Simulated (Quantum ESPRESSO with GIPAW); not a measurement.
# Strain and the 89Y shielding in YN

GIPAW runs (PBEsol, plane-wave PAW from pslibrary 1.0.0 recipes, cutoffs 55 and 340 Ry, one 10×10×7 mesh for all shielding runs; Quantum ESPRESSO with GIPAW, a patched development version; no spin-orbit coupling, no macroscopic shape term) on YN, space group P6_3/mmc before straining. The cell below is strained along the z axis of the cell given, with the other two held, and the atoms keep their fractional coordinates.

```
CELL_PARAMETERS angstrom
4.03987 0.00000 0.00000
-2.01994 3.49863 0.00000
0.00000 0.00000 4.92983
ATOMIC_POSITIONS crystal
Y 0.66667 0.33333 0.25000
Y 0.33333 0.66667 0.75000
N 0.66667 0.33333 0.75000
N 0.33333 0.66667 0.25000
```

The cell is a computed entry of the Materials Project; it need not be the form that is stable at ambient conditions.

The bonds are those of Y (atom 1; YN5). One row is withheld.

```tsv
strain (%)	mean bond (Å)	σ_iso Y (ppm)	σ_iso N (ppm)	span Y (ppm)
-1.5	2.3706	1747.52	-458.89	289.8
-1.125	2.3743	1750.08	-459.03	302.5
-0.75	2.3780	1752.55	-459.18	315.1
0	2.3854	1757.17	-459.50	339.6
+0.375	2.3891	1759.37	-459.67	351.6
+0.75	2.3928	?	?	?
+1.5	2.4002	1765.41	-460.19	386.7
```

**Task.** Fit σ_iso of Y against strain, judge whether a straight line is enough, and predict the withheld row at +0.75 %.

1. With n = 6: Σx = -1.500, Σy = 10532.10, Σx² = 6.4688, Σxy = -2596.654.

2. Slope b = (nΣxy − ΣxΣy)/(nΣx² − (Σx)²) = 5.97 ppm per %, intercept a = (Σy − bΣx)/n = 1756.84 ppm.

3. Residuals (run less line), in the order of the table: -0.37, -0.05, +0.18, +0.33, +0.29, -0.39 ppm. They bend in one sense; the largest is 2.2 % of the range of σ, so a quadratic term is needed: σ = 1757.18 + 5.959 x − 0.317 x², with residuals of 0.02 ppm or less.

4. At +0.75 % (inside the fitted range) the line gives 1761.32 ppm and the parabola 1761.47 ppm.

5. The run gives:

```tsv
strain (%)	mean bond (Å)	σ_iso Y (ppm)	σ_iso N (ppm)	span Y (ppm)
+0.75	2.3928	1761.46	-459.84	363.5
```

Prediction less run: the line misses by -0.14 ppm, the parabola by +0.01 ppm. By the parabola, a strain of +1 % changes σ of Y by +5.64 ppm and one of −1 % by -6.28 ppm; the mean slope is +5.97 ppm per %, or 6.1 ppm for 0.01 Å of mean bond length. The shift moves the opposite way, scaled by the slope of a reference line. Over the table σ of N goes from -458.89 to -460.19 ppm. Zero strain is the database's lattice, not this functional's rest cell, and neither cutoff nor mesh was tested for the slopes. The omitted shape term, common to all sites, changes with strain too. This build of gipaw.x prints that it is not audited and that its numbers are no references by themselves.

Measured cost of this study's runs, whether or not they are used above (PBEsol, YN, 4 atoms, cutoff 55 Ry), all on 4 MPI ranks of Arm Neoverse V1, shared host:

| program | run | k-mesh | runs | wall time |
| --- | --- | --- | --- | --- |
| Quantum ESPRESSO's pw.x | SCF | 5×5×4 | 1 | 14 s |
| Quantum ESPRESSO's pw.x | SCF | 10×10×7 | 7 | 24 to 29 s each |
| Quantum ESPRESSO's gipaw.x | NMR shieldings | 10×10×7 | 7 | 6.4 to 6.8 min each |

Each time is that of one step. Some steps read the files of earlier runs, which need not all be listed here.

[Banner, clock, file and message-heading lines were taken out of the pw.x and gipaw.x logs.]

[Logs are printed without paths, hosts, clocks, repeated set-up lines and the standing remarks that a program may print on its own settings, such as how far it seeks lower states.]

[Hosts, paths, dates, database ids (printed as entryN), source tags and the programs' standing remarks are cut or masked in the printed files.]

[This study's Quantum ESPRESSO runs used a patched development version (8.0dev).]
